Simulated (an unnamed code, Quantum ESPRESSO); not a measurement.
System: HoP, space group Fm-3m.

The structure is cubic, space group Fm-3m (No. 225). The conventional cell has a = 5.549 Å, b = 5.549 Å, c = 5.549 Å, α = 90.00°, β = 90.00°, γ = 90.00°. Nearest to Ho lie 6 P at 2.77 Å. P has 6 Ho at 2.77 Å nearest. Farther neighbours are not listed.

```xyz
2
Lattice="-2.7743 0.0000 2.7743 0.0000 2.7743 2.7743 -2.7743 2.7743 0.0000" Properties=species:S:1:pos:R:3 pbc="T T T"
Ho    0.0000    0.0000    0.0000
P    -2.7743    2.7743    2.7743
```

Level of theory: DFT PBEsol, scalar-relativistic, plane waves, PseudoDojo norm-conserving, 4f in core pseudopotentials, in Quantum ESPRESSO 7.5. Run with cutoff 42 Ry, 12×12×12 k-mesh, Gaussian occupations, smearing width 0.02 Ry, 4×4×4 q-mesh, acoustic sum rule “crystal”. The files freeze the 4f shell of Ho into the core, so its moment is left out.

Matdyn.x, sum rule crystal.

Question: Predict the phonon branches.

With 2 atoms in the cell there are 6 branches, three of them acoustic and zero at Γ. The masses differ by a factor of 5.3 (Ho against P): the 3 top branches, three for each P, split off, and on this path no mode lies between 163 and 246 cm⁻¹. On this path the spectrum ends at 319 cm⁻¹ (between Γ and L). No branch goes imaginary on this path.

Matdyn.x, sum rule crystal. The phonon branches at the labelled points (cm⁻¹):

```
    point  branch 1  branch 2  branch 3  branch 4  branch 5  branch 6
        Γ         0         0         0       246       246       246
  halfway        63        63       121       257       257       296
        X        90        90       114       253       253       289
  halfway        96       102       113       256       268       288
        U       106       108       124       263       285       293
jump to K       106       108       124       263       285       293
  halfway        71        93       126       263       268       305
        Γ         0         0         0       246       246       246
  halfway        76        76       109       258       258       306
        L       106       106       163       265       265       317
  halfway       108       108       144       268       275       309
        W       104       104       130       280       280       290
  halfway        95       111       113       266       272       287
        X        90        90       114       253       253       289
```

The phonon branches as a text plot (rows in cm⁻¹):

```
    313 |                    ***            ***********
    299 |      ****       ***   **         *           ***
    286 |    **    **********     *       *              ********
    273 |   *           *   *****  *     *         ******* ****
    259 |  * ***************    *****   *  **********         ***
    246 |****                      ********
    233 |
    220 |
    206 |
    193 |
    180 |
    166 |                                        ***
    153 |                                       *   **
    140 |                 ******              **      ***
    126 |      *****     *      *            *           ****
    113 |     *     ***********  *          *    *******    *****
    100 |    *        *******  *  *        *   **      *********
     86 |         *****      ** **           **                **
     73 |   *   **             ** **      * *
     60 |  *  **                 * *     ***
     47 |    *                    ***   **
     33 | ***                       *   *
     20 | *                          **
      7 |*                             *
         Γ           X  U|K            Γ         L        W     X
```

Measured cost of this study's runs, whether or not they are used above (PBEsol, HoP, 2 atoms, k-mesh 12×12×12, cutoff 42 Ry, q-mesh 4×4×4), on shared hosts:

| program | run | hardware | wall time |
| --- | --- | --- | --- |
| Quantum ESPRESSO's ph.x | phonons by linear response | 4 MPI ranks of Arm Neoverse V2 | 32 min |
| Quantum ESPRESSO's matdyn.x | phonon dispersion | 1 thread of Arm Neoverse V2 | 0.48 s |

Each time is that of one step. Some steps read the files of earlier runs, which need not all be listed here.

[Host names and launcher messages were left out of these logs when they were recorded.]

[Logs are printed without paths, hosts, clocks, repeated set-up lines and the standing remarks that a program may print on its own settings, such as how far it seeks lower states.]

[Hosts, paths, dates, database ids (printed as entryN), source tags and the programs' standing remarks are cut or masked in the printed files.]
